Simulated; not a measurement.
# Charge state +1 of O_N in GaN (P6_3mc)

Aim: the structure, spin and electronic states of O_N in GaN (P6_3mc) with charge +1. The model is a cell of 72 host atoms with 1 N taken out and 1 O put in.

Calculated with an electronic-structure code; plane-wave PAW DFT, r2SCAN; relaxation and single points of a defect supercell at fixed charge in a uniform background.

**1. The starting structure**

The cell holds 72 atoms: 36 Ga, 35 N and 1 O. Its edges and angles: a = 9.550 Å, b = 9.550 Å, c = 10.368 Å, α = 90.0°, β = 90.0°, γ = 120.0°. It derives from GaN (space group P6_3mc). Nearest the centre at fractional (0.556, 0.444, 0.438): O35 at 0.00 Å, Ga26 at 1.95 Å, Ga58 at 1.95 Å, Ga34 at 1.95 Å, Ga33 at 1.95 Å, N28 at 3.18 Å, N32 at 3.18 Å, N60 at 3.18 Å. The cell carries charge +1.

Coordinates:

```xyz
72
Lattice="9.5498 0.0000 0.0000 -4.7749 8.2704 0.0000 0.0000 0.0000 10.3677" Properties=species:S:1:pos:R:3 pbc="T T T"
Ga    1.5916    0.9189    2.5873
Ga    0.0000    1.8379    5.1792
N     1.5916    0.9189    4.5405
N     0.0000    1.8379    1.9486
Ga    1.5916    0.9189    7.7711
Ga    0.0000    1.8379   10.3630
N     1.5916    0.9189    9.7243
N     0.0000    1.8379    7.1324
Ga    0.0000    3.6757    2.5873
Ga   -1.5916    4.5947    5.1792
N     0.0000    3.6757    4.5405
N    -1.5916    4.5947    1.9486
Ga    0.0000    3.6757    7.7711
Ga   -1.5916    4.5947   10.3630
N     0.0000    3.6757    9.7243
N    -1.5916    4.5947    7.1324
Ga   -1.5916    6.4325    2.5873
Ga   -3.1833    7.3515    5.1792
N    -1.5916    6.4325    4.5405
N    -3.1833    7.3515    1.9486
Ga   -1.5916    6.4325    7.7711
Ga   -3.1833    7.3515   10.3630
N    -1.5916    6.4325    9.7243
N    -3.1833    7.3515    7.1324
Ga    4.7749    0.9189    2.5873
Ga    3.1833    1.8379    5.1792
N     4.7749    0.9189    4.5405
N     3.1833    1.8379    1.9486
Ga    4.7749    0.9189    7.7711
Ga    3.1833    1.8379   10.3630
N     4.7749    0.9189    9.7243
N     3.1833    1.8379    7.1324
Ga    3.1833    3.6757    2.5873
Ga    1.5916    4.5947    5.1792
O     3.1833    3.6757    4.5405
N     1.5916    4.5947    1.9486
Ga    3.1833    3.6757    7.7711
Ga    1.5916    4.5947   10.3630
N     3.1833    3.6757    9.7243
N     1.5916    4.5947    7.1324
Ga    1.5916    6.4325    2.5873
Ga    0.0000    7.3515    5.1792
N     1.5916    6.4325    4.5405
N     0.0000    7.3515    1.9486
Ga    1.5916    6.4325    7.7711
Ga    0.0000    7.3515   10.3630
N     1.5916    6.4325    9.7243
N     0.0000    7.3515    7.1324
Ga    7.9582    0.9189    2.5873
Ga    6.3665    1.8379    5.1792
N     7.9582    0.9189    4.5405
N     6.3665    1.8379    1.9486
Ga    7.9582    0.9189    7.7711
Ga    6.3665    1.8379   10.3630
N     7.9582    0.9189    9.7243
N     6.3665    1.8379    7.1324
Ga    6.3665    3.6757    2.5873
Ga    4.7749    4.5947    5.1792
N     6.3665    3.6757    4.5405
N     4.7749    4.5947    1.9486
Ga    6.3665    3.6757    7.7711
Ga    4.7749    4.5947   10.3630
N     6.3665    3.6757    9.7243
N     4.7749    4.5947    7.1324
Ga    4.7749    6.4325    2.5873
Ga    3.1833    7.3515    5.1792
N     4.7749    6.4325    4.5405
N     3.1833    7.3515    1.9486
Ga    4.7749    6.4325    7.7711
Ga    3.1833    7.3515   10.3630
N     4.7749    6.4325    9.7243
N     3.1833    7.3515    7.1324
```

The host's dielectric constants go in as inputs: (5.83, 5.83, 6.02) for the electrons alone, (10.10, 10.10, 11.19) with the ions, computed on the host (DFPT, PBEsol, on the r2SCAN cell), and a cell off the functional's own equilibrium shifts the ionic part.

The cell's shortest repeat is 9.5 Å.

**2. Geometry, r2SCAN**

Each atom starts 0.05 Å or so off its site in a random direction: a symmetric start keeps its symmetry, and would miss off-centre moves and Jahn–Teller distortions. Forces are taken at one point at (¼, ¼, ¼). The cell holds 1 electron fewer than the neutral one, with a uniform background that keeps it neutral on the whole.

qp1.relax/input.yaml

```yaml
crystal:
  lattice:
    - [9.54981763, 0.0, 0.0]
    - [-4.77490882, 8.27038467, 0.0]
    - [0.0, 0.0, 10.36766323]
  atoms:
    - { symbol: Ga, position: [0.22222222, 0.11111111, 0.24955312] }
    - { symbol: Ga, position: [0.11111111, 0.22222222, 0.49955312] }
    - { symbol: "N", position: [0.22222222, 0.11111111, 0.43794688] }
    - { symbol: "N", position: [0.11111111, 0.22222222, 0.18794688] }
    - { symbol: Ga, position: [0.22222222, 0.11111111, 0.74955312] }
    - { symbol: Ga, position: [0.11111111, 0.22222222, 0.99955312] }
    - { symbol: "N", position: [0.22222222, 0.11111111, 0.93794688] }
    - { symbol: "N", position: [0.11111111, 0.22222222, 0.68794688] }
    - { symbol: Ga, position: [0.22222222, 0.44444444, 0.24955312] }
    - { symbol: Ga, position: [0.11111111, 0.55555556, 0.49955312] }
    - { symbol: "N", position: [0.22222222, 0.44444444, 0.43794688] }
    - { symbol: "N", position: [0.11111111, 0.55555556, 0.18794688] }
    - { symbol: Ga, position: [0.22222222, 0.44444444, 0.74955312] }
    - { symbol: Ga, position: [0.11111111, 0.55555556, 0.99955312] }
    - { symbol: "N", position: [0.22222222, 0.44444444, 0.93794688] }
    - { symbol: "N", position: [0.11111111, 0.55555556, 0.68794688] }
    - { symbol: Ga, position: [0.22222222, 0.77777778, 0.24955312] }
    - { symbol: Ga, position: [0.11111111, 0.88888889, 0.49955312] }
    - { symbol: "N", position: [0.22222222, 0.77777778, 0.43794688] }
    - { symbol: "N", position: [0.11111111, 0.88888889, 0.18794688] }
    - { symbol: Ga, position: [0.22222222, 0.77777778, 0.74955312] }
    - { symbol: Ga, position: [0.11111111, 0.88888889, 0.99955312] }
    - { symbol: "N", position: [0.22222222, 0.77777778, 0.93794688] }
    - { symbol: "N", position: [0.11111111, 0.88888889, 0.68794688] }
    - { symbol: Ga, position: [0.55555556, 0.11111111, 0.24955312] }
    - { symbol: Ga, position: [0.44444444, 0.22222222, 0.49955312] }
    - { symbol: "N", position: [0.55555556, 0.11111111, 0.43794688] }
    - { symbol: "N", position: [0.44444444, 0.22222222, 0.18794688] }
    - { symbol: Ga, position: [0.55555556, 0.11111111, 0.74955312] }
    - { symbol: Ga, position: [0.44444444, 0.22222222, 0.99955312] }
    - { symbol: "N", position: [0.55555556, 0.11111111, 0.93794688] }
    - { symbol: "N", position: [0.44444444, 0.22222222, 0.68794688] }
    - { symbol: Ga, position: [0.55555556, 0.44444444, 0.24955312] }
    - { symbol: Ga, position: [0.44444444, 0.55555556, 0.49955312] }
    - { symbol: O, position: [0.55555556, 0.44444444, 0.43794688] }
    - { symbol: "N", position: [0.44444444, 0.55555556, 0.18794688] }
    - { symbol: Ga, position: [0.55555556, 0.44444444, 0.74955312] }
    - { symbol: Ga, position: [0.44444444, 0.55555556, 0.99955312] }
    - { symbol: "N", position: [0.55555556, 0.44444444, 0.93794688] }
    - { symbol: "N", position: [0.44444444, 0.55555556, 0.68794688] }
    - { symbol: Ga, position: [0.55555556, 0.77777778, 0.24955312] }
    - { symbol: Ga, position: [0.44444444, 0.88888889, 0.49955312] }
    - { symbol: "N", position: [0.55555556, 0.77777778, 0.43794688] }
    - { symbol: "N", position: [0.44444444, 0.88888889, 0.18794688] }
    - { symbol: Ga, position: [0.55555556, 0.77777778, 0.74955312] }
    - { symbol: Ga, position: [0.44444444, 0.88888889, 0.99955312] }
    - { symbol: "N", position: [0.55555556, 0.77777778, 0.93794688] }
    - { symbol: "N", position: [0.44444444, 0.88888889, 0.68794688] }
    - { symbol: Ga, position: [0.88888889, 0.11111111, 0.24955312] }
    - { symbol: Ga, position: [0.77777778, 0.22222222, 0.49955312] }
    - { symbol: "N", position: [0.88888889, 0.11111111, 0.43794688] }
    - { symbol: "N", position: [0.77777778, 0.22222222, 0.18794688] }
    - { symbol: Ga, position: [0.88888889, 0.11111111, 0.74955312] }
    - { symbol: Ga, position: [0.77777778, 0.22222222, 0.99955312] }
    - { symbol: "N", position: [0.88888889, 0.11111111, 0.93794688] }
    - { symbol: "N", position: [0.77777778, 0.22222222, 0.68794688] }
    - { symbol: Ga, position: [0.88888889, 0.44444444, 0.24955312] }
    - { symbol: Ga, position: [0.77777778, 0.55555556, 0.49955312] }
    - { symbol: "N", position: [0.88888889, 0.44444444, 0.43794688] }
    - { symbol: "N", position: [0.77777778, 0.55555556, 0.18794688] }
    - { symbol: Ga, position: [0.88888889, 0.44444444, 0.74955312] }
    - { symbol: Ga, position: [0.77777778, 0.55555556, 0.99955312] }
    - { symbol: "N", position: [0.88888889, 0.44444444, 0.93794688] }
    - { symbol: "N", position: [0.77777778, 0.55555556, 0.68794688] }
    - { symbol: Ga, position: [0.88888889, 0.77777778, 0.24955312] }
    - { symbol: Ga, position: [0.77777778, 0.88888889, 0.49955312] }
    - { symbol: "N", position: [0.88888889, 0.77777778, 0.43794688] }
    - { symbol: "N", position: [0.77777778, 0.88888889, 0.18794688] }
    - { symbol: Ga, position: [0.88888889, 0.77777778, 0.74955312] }
    - { symbol: Ga, position: [0.77777778, 0.88888889, 0.99955312] }
    - { symbol: "N", position: [0.88888889, 0.77777778, 0.93794688] }
    - { symbol: "N", position: [0.77777778, 0.88888889, 0.68794688] }
  host:
    repeats: [3, 3, 2]
    atoms:
      - { symbol: Ga, position: [0.66666667, 0.33333333, 0.49910624] }
      - { symbol: Ga, position: [0.33333333, 0.66666667, 0.99910624] }
      - { symbol: "N", position: [0.66666667, 0.33333333, 0.87589376] }
      - { symbol: "N", position: [0.33333333, 0.66666667, 0.37589376] }
total_charge: 1
basis:
  ecutwfc: 500
  xc_grid: 2
hamiltonian:
  xc: r2scan
  pseudopotentials: { kind: paw, paw: { folder: soft_1 } }
kpoints:
  mp_grid: { grid: [1, 1, 1], shift: [0.25, 0.25, 0.25] }
scf:
  occupations: { method: fixed }
  max_iter: 100
output:
  forces: true
  charged_corrections:
    epsilon: [5.83, 5.83, 6.02]
    static_epsilon: [10.1, 10.1, 11.19]
    defect_position: [0.555556, 0.444444, 0.437947]
relax:
  f_tol: 0.02
  max_steps: 80
  random_displacement: { amplitude: 0.05, seed: 7321 }
checkpoint:
  write: "../qp1.relax.run"
  compress: false
  write_wavefunctions: true
  write_every: 100000
```

Started as:

```sh
dft run input.yaml --threads 8 --pin off --max-ram 15073MiB --backend cpu --events-out ev --progress --plain --runs-dir out
```

Numbers of over 12 decimals in the logs are rounded to 6 here.

What it wrote:

```text
[... repeated set-up lines and file paths are left out, and long positions are rounded to six places ...]
Engine: dft, aarch64-unknown-linux-gnu
Pseudopotentials: kind: paw
Pseudopotential: Ga, paw, valence charge 13, recommended cutoff 500 eV (meta_gga), soft_1/Ga.paw
Pseudopotential: N, paw, valence charge 5, recommended cutoff 500 eV (meta_gga), soft_1/N.paw
Pseudopotential: O, paw, valence charge 6, recommended cutoff 500 eV (meta_gga), soft_1/O.paw
Functional definition: r2SCAN
  parameter k0 = 0.174
  parameter k1 = 0.065
  parameter a1 = 4.9479
  exchange = r2scan_x(k0 = k0, k1 = k1, a1 = a1)
  correlation = r2scan_c
Crystal: 72 atoms, lattice volume = 818.845 Å³
Basis set: ecut = 500 eV, 20899 PW (Γ), exchange–correlation on 144×144×160 points (8 copies of the dense FFT grid, shifted against one another)
Bands: 396, of which v1, the nominal top of the filled ones, is band 324 counted from 1 (323 counted from 0)
Symmetry: 1 space group operations
k-points: 1
Non-local potential: Ga, projectors of the file, l = 0: 2, l = 1: 2, l = 2: 3, l = 3: 1
Non-local potential: N, projectors of the file, l = 0: 2, l = 1: 2, l = 2: 1
Non-local potential: O, projectors of the file, l = 0: 2, l = 1: 2, l = 2: 1
PAW form: soft (Blöchl's): semilocal exchange-correlation on the pseudo side does not see the compensation charge
PAW frozen core: Ga, regenerated for the run's functional (the file was generated under x = pbe(κ = 0.804, μ = 0.219515), c = pbe(β = 0.066725))
PAW frozen core: N, regenerated for the run's functional (the file was generated under x = pbe(κ = 0.804, μ = 0.219515), c = pbe(β = 0.066725))
PAW frozen core: O, regenerated for the run's functional (the file was generated under x = pbe(κ = 0.804, μ = 0.219515), c = pbe(β = 0.066725))
PAW one-centre angular grid: Ga, 590 points (default); XC on 160 Gauss nodes
PAW one-centre angular grid: N, 302 points (default); XC on 160 Gauss nodes
PAW one-centre angular grid: O, 302 points (default); XC on 160 Gauss nodes
Initial density: superposition of atomic densities (chi_scale 0.1, normalization cell, long waves kept (reshape's long-wave potential 0.21 eV rms))
Initial wavefunctions: pseudopotential atomic-orbital guess
Functional: x = r2scan, c = r2scan; τ floored in thin density (d = 2e-4 eV/Å³)
SCF iter   1: F=—  HF=-150566.205678 eV  |F-HF|=—  |Δ(HF+E_count)|=         —  Δρ=1.23e-1  dr2=1.03e2  dr2_τ=1.03e1  ethr=3.10e-3  ⟨swp⟩=4.0  Hψ=1034  notcnv=0  defer=68
preconditioner: auto → Resta (q_TF=auto, 2.624 Å⁻¹)  ε∞=4.3  [insulator: Δε(μ)=4.299 eV  Ē_g=18.048 eV  n_scr=236 (ndim 8)  ℏωp=33.0 eV  f_vac=0.000  ε∞_Penn≈4.3]
SCF iter   2: F=—  HF=-150543.668017 eV  |F-HF|=—  |Δ(HF+E_count)|=    2.25e1  Δρ=5.38e-2  dr2=1.42e1  dr2_τ=1.53e0  ethr=3.10e-3  ⟨swp⟩=3.0  Hψ=763  notcnv=0  defer=69
SCF iter   3: F=—  HF=-150544.243851 eV  |F-HF|=—  |Δ(HF+E_count)|=   5.76e-1  Δρ=1.97e-2  dr2=2.60e0  dr2_τ=1.85e-1  ethr=2.20e-3  ⟨swp⟩=3.0  Hψ=657  notcnv=0  defer=69
SCF iter   4: F=—  HF=-150544.052157 eV  |F-HF|=—  |Δ(HF+E_count)|=   1.92e-1  Δρ=6.32e-3  dr2=2.56e-1  dr2_τ=3.25e-2  ethr=4.00e-4  ⟨swp⟩=3.0  Hψ=762  notcnv=0  defer=70
SCF iter   5: F=—  HF=-150544.063778 eV  |F-HF|=—  |Δ(HF+E_count)|=   1.16e-2  Δρ=2.79e-3  dr2=3.82e-2  dr2_τ=3.12e-3  ethr=3.96e-5  ⟨swp⟩=3.0  Hψ=656  notcnv=0  defer=70
SCF iter   6: F=—  HF=-150544.076820 eV  |F-HF|=—  |Δ(HF+E_count)|=   1.30e-2  Δρ=5.90e-4  dr2=2.84e-3  dr2_τ=8.78e-5  ethr=5.89e-6  ⟨swp⟩=2.0  Hψ=758  notcnv=0  defer=70
SCF iter   7: F=—  HF=-150544.076904 eV  |F-HF|=—  |Δ(HF+E_count)|=   8.37e-5  Δρ=1.86e-4  dr2=2.80e-4  dr2_τ=1.19e-5  ethr=4.39e-7  ⟨swp⟩=2.0  Hψ=654  notcnv=0  defer=70
SCF iter   8: F=—  HF=-150544.076869 eV  |F-HF|=—  |Δ(HF+E_count)|=   3.51e-5  Δρ=6.31e-5  dr2=2.68e-5  dr2_τ=1.39e-6  ethr=4.31e-8  ⟨swp⟩=2.0  Hψ=652  notcnv=0  defer=70
SCF iter   9: F=—  HF=-150544.076884 eV  |F-HF|=—  |Δ(HF+E_count)|=   1.51e-5  Δρ=3.56e-5  dr2=1.01e-5  dr2_τ=1.48e-6  ethr=1.54e-9  ⟨swp⟩=4.0  Hψ=1127  notcnv=0
SCF iter  10: F=-150544.076881 eV  HF=-150544.076882 eV  |F-HF|=5.06e-7  |Δ(HF+E_count)|=   2.11e-6  Δρ=1.09e-5  dr2=8.35e-7  dr2_τ=1.92e-7  ethr=1.54e-9  ⟨swp⟩=3.0  Hψ=1047  notcnv=0
SCF 1 converged in 10 iterations: F = -150544.076881 eV  dr2 = 8.35e-7
  greatest PAW one-centre occupation: 0.995 electrons in one spin orbital (limit 2), on the Ga atom at site 32 (counted from 0), in its partial waves of l = 2
relax step   1: F+E_penalty+E_count = -150544.07688143 eV  Δ(F+E_penalty+E_count) = +0.000e0 eV  max|allowed force component| = 2.027e0 eV/Å  Δτ_max = 0.0000 Å  (10 SCF iters, dr2 threshold 1.00e-5 eV, accepted)
[... the SCF cycles and remarks between the steps are left out from here to the last step ...]
relax step   2: F+E_penalty+E_count = -150545.47451414 eV  Δ(F+E_penalty+E_count) = -1.398e0 eV  max|allowed force component| = 9.194e-1 eV/Å  Δτ_max = 0.0705 Å  (6 SCF iters, dr2 threshold 1.00e-4 eV, accepted)
relax step   3: F+E_penalty+E_count = -150545.98495811 eV  Δ(F+E_penalty+E_count) = -5.104e-1 eV  max|allowed force component| = 4.794e-2 eV/Å  Δτ_max = 0.0722 Å  (6 SCF iters, dr2 threshold 5.28e-5 eV, accepted)
SCF iter   1: F=—  HF=-150545.983653 eV  |F-HF|=—  |Δ(HF+E_count)|=         —  Δρ=9.33e-4  dr2=2.45e-3  dr2_τ=5.70e-3  ethr=5.74e-6  ⟨swp⟩=5.0  Hψ=953  notcnv=0  defer=70
SCF iter   2: F=—  HF=-150545.985300 eV  |F-HF|=—  |Δ(HF+E_count)|=   1.65e-3  Δρ=4.75e-4  dr2=5.82e-4  dr2_τ=9.52e-6  ethr=3.78e-7  ⟨swp⟩=2.0  Hψ=758  notcnv=0  defer=70
SCF iter   3: F=—  HF=-150545.985326 eV  |F-HF|=—  |Δ(HF+E_count)|=   2.59e-5  Δρ=6.43e-5  dr2=2.77e-5  dr2_τ=3.10e-6  ethr=8.99e-8  ⟨swp⟩=2.0  Hψ=642  notcnv=0  defer=66
SCF iter   4: F=—  HF=-150545.985861 eV  |F-HF|=—  |Δ(HF+E_count)|=   5.35e-4  Δρ=3.37e-5  dr2=7.64e-6  dr2_τ=1.03e-6  ethr=4.27e-9  ⟨swp⟩=2.0  Hψ=654  notcnv=0  defer=66
SCF iter   5: F=—  HF=-150545.985860 eV  |F-HF|=—  |Δ(HF+E_count)|=   5.91e-7  Δρ=1.06e-5  dr2=8.81e-7  dr2_τ=3.50e-8  ethr=1.18e-9  ⟨swp⟩=2.0  Hψ=654  notcnv=0  defer=66
SCF iter   6: F=-150545.985861 eV  HF=-150545.985861 eV  |F-HF|=2.01e-8  |Δ(HF+E_count)|=   7.89e-8  Δρ=3.32e-6  dr2=7.79e-8  dr2_τ=8.24e-9  ethr=1.54e-11  ⟨swp⟩=2.0  Hψ=1323  notcnv=0
SCF 4 converged in 6 iterations: F = -150545.985861 eV  dr2 = 7.79e-8
relax step   4: F+E_penalty+E_count = -150545.98586051 eV  Δ(F+E_penalty+E_count) = -9.024e-4 eV  max|allowed force component| = 1.791e-2 eV/Å  Δτ_max = 0.0075 Å  (6 SCF iters, accepted)
NSCF: frozen V_eff on 1 k-points
the band table was solved once a step of the walk had ended and its energy, with any forces and stress, was formed, with the checks that follow a solve (1476 applications of the Hamiltonian). They found nothing against the state; [...]
iter 1 solved again at ethr=1.21e-11 eV; its pass at ethr=3.10e-3 eV (dr2=7.82e-8 eV) is discarded
SCF iter   1: F=—  HF=-150545.985861 eV  |F-HF|=—  |Δ(HF+E_count)|=         —  Δρ=3.32e-6  dr2=7.79e-8  dr2_τ=8.24e-9  ethr=1.21e-11  ⟨swp⟩=1.0  Hψ=1101  notcnv=0
SCF iter   2: F=-150545.985861 eV  HF=-150545.985861 eV  |F-HF|=1.63e-8  |Δ(HF+E_count)|=   1.09e-8  Δρ=1.77e-6  dr2=2.25e-8  dr2_τ=1.12e-9  ethr=1.20e-11  ⟨swp⟩=4.0  Hψ=1066  notcnv=0
SCF 5 converged in 2 iterations: F = -150545.985861 eV  dr2 = 2.25e-8
NSCF: frozen V_eff on 1 k-points
the band table was solved once a step of the walk had ended and its energy, with any forces and stress, was formed, with the checks that follow a solve (1129 applications of the Hamiltonian). They found nothing against the state; [...]
SCF converged after 2 iterations
Free energy (F): -150545.985861 eV
Harris-Foulkes:  -150545.985861 eV  (|F-HF|=1.63e-8)
Internal energy: -150545.985861 eV  (E = F + TS)
E sigma→0 (E₀):  -150545.985861 eV
Fermi energy:    9.131647 eV
--- Per-component energies (eV) ---
  E_band       = -567.008240
  E_kinetic    = 8681.516061
  E_local      = -51107.157574  (includes V_loc(G=0)·N_el)
  E_nonlocal   = -1892.743885
  E_hartree    = 32411.900133
  E_xc         = -4172.968703
  E_vxc        = -5045.420743  (∫ρ·V_xc dr)
  E_paw        = -77127.022287  (= ΣΔE_a)
  E_vpaw       = -16302.544450  (= ΣTr[D̂ρ^β])
  E_aug_tail   = 0.001134  (compensation charges beyond the density's cutoff)
  E_vtau       = 275.539771  (kinetic-family band-sum trace: ∫τ·v_τ [+ j·A + Jᵃ·Aᵃ] dr)
  E_ewald      = -57314.933679
  E_core_change = -24.577061  (= ΣΔE_core)
  E_smearing   = -0.000000  (= −TS)
  E_closure    = 0.000000  (closes the sum)
  E_deformation_potential = 18.080063  (in the stress; not in F)
  Σ components = -150545.985861   (vs F -150545.985861, Δ=0.00e0)
--- Forces (eV/Å), atoms counted from 1 ---
  atom   1  Ga     0.00058520     0.00423503    -0.00580846
  atom   2  Ga    -0.00141591    -0.00370301     0.00028372
  [... 23 atoms left out ...]
  atom  26  Ga     0.00242510    -0.00737495    -0.01066500
  [... 1 atom left out ...]
  atom  28  N     -0.00291634     0.00216304     0.00091250
  [... 3 atoms left out ...]
  atom  32  N     -0.00234502     0.00411451    -0.00446008
  atom  33  Ga    -0.00391915     0.00737955    -0.01001930
  atom  34  Ga     0.00005930    -0.00305712    -0.00746199
  atom  35  O      0.00849810    -0.00915944     0.01804098
  atom  36  N     -0.00034779     0.00344175     0.00322816
  [... 21 atoms left out ...]
  atom  58  Ga     0.00079378     0.00429245    -0.00842649
  [... 1 atom left out ...]
  atom  60  N      0.00068477     0.00182830     0.00178778
  [... 3 atoms left out ...]
  atom  64  N     -0.00195325     0.00046263    -0.00136201
  [... 8 atoms left out ...]
  max |Σ_I F_I| component: 8.64e-3 eV/Å
--- Charged-cell corrections in eV (Makov–Payne, q = +1.000 e, ε = [10.100, 10.100, 11.190]) ---
  F (periodic)     = -150545.985861  (uncorrected; the corrections below are reported, never added to it)
  E_corr1          = +0.209877  (monopole, q²α_M/2ε̄L, of the cell on which ε is isotropic)
  F Makov-Payne    = -150545.775984  (F + E_corr1; no measured alignment; for a localised charge, not one spread in a band: unchecked)
  no potential alignment in this run, which stands beside a crystal: run the host's input off dft write-host-input, and read the two finished runs by dft place-levels (neither reads a slab, a wire or a sheet, whose cell leaves a vacuum)
--- Band table (eV) ---
  k-point 0: bands = ["-10.8463", "-7.1085", "-6.9140", "-6.9077", [... 388 left out ...] "18.4675", "18.4968", "18.6146", "18.8693"]
--- Relaxed structure (4 steps of the walk, 4 accepted, 0 SCFs on fresh bases) ---
  F+E_penalty+E_count = -150545.98586051 eV   max|allowed force component| = 1.791e-2 eV/Å
  atoms:
    - { symbol: Ga, position: [0.221940, 0.110818, 0.248650] }
    - { symbol: Ga, position: [0.110611, 0.222494, 0.500314] }
    [... 23 atoms left out ...]
    - { symbol: Ga, position: [0.440298, 0.213877, 0.501897] }
    [... 1 atom left out ...]
    - { symbol: N, position: [0.445223, 0.222293, 0.189278] }
    [... 3 atoms left out ...]
    - { symbol: N, position: [0.445764, 0.223313, 0.687261] }
    - { symbol: Ga, position: [0.556397, 0.444508, 0.240883] }
    - { symbol: Ga, position: [0.440392, 0.560965, 0.501992] }
    - { symbol: O, position: [0.556144, 0.445119, 0.437870] }
    - { symbol: N, position: [0.445313, 0.555621, 0.189273] }
    [... 21 atoms left out ...]
    - { symbol: Ga, position: [0.787426, 0.560858, 0.501882] }
    [... 1 atom left out ...]
    - { symbol: N, position: [0.778613, 0.555747, 0.189268] }
    [... 3 atoms left out ...]
    - { symbol: N, position: [0.777767, 0.555335, 0.687235] }
    [... 8 atoms left out ...]
```

The job ended after 93 s (8 threads of Arm Neoverse V1, shared host; peak memory 2.9 GiB; 12 min of CPU time).

(Continued in part 2 of 2.)

[Logs are printed without paths, hosts, clocks, repeated set-up lines and the standing remarks that a program may print on its own settings, such as how far it seeks lower states.]

[Hosts, paths, dates, database ids (printed as entryN), source tags and the programs' standing remarks are cut or masked in the printed files.]

[A defect's name tells the site on which it was built; relaxed atoms can leave that site.]

[For some hosts the program warned that the k-mesh of the response run may be too coarse for force constants and the static dielectric constant; such warnings are not shown here.]
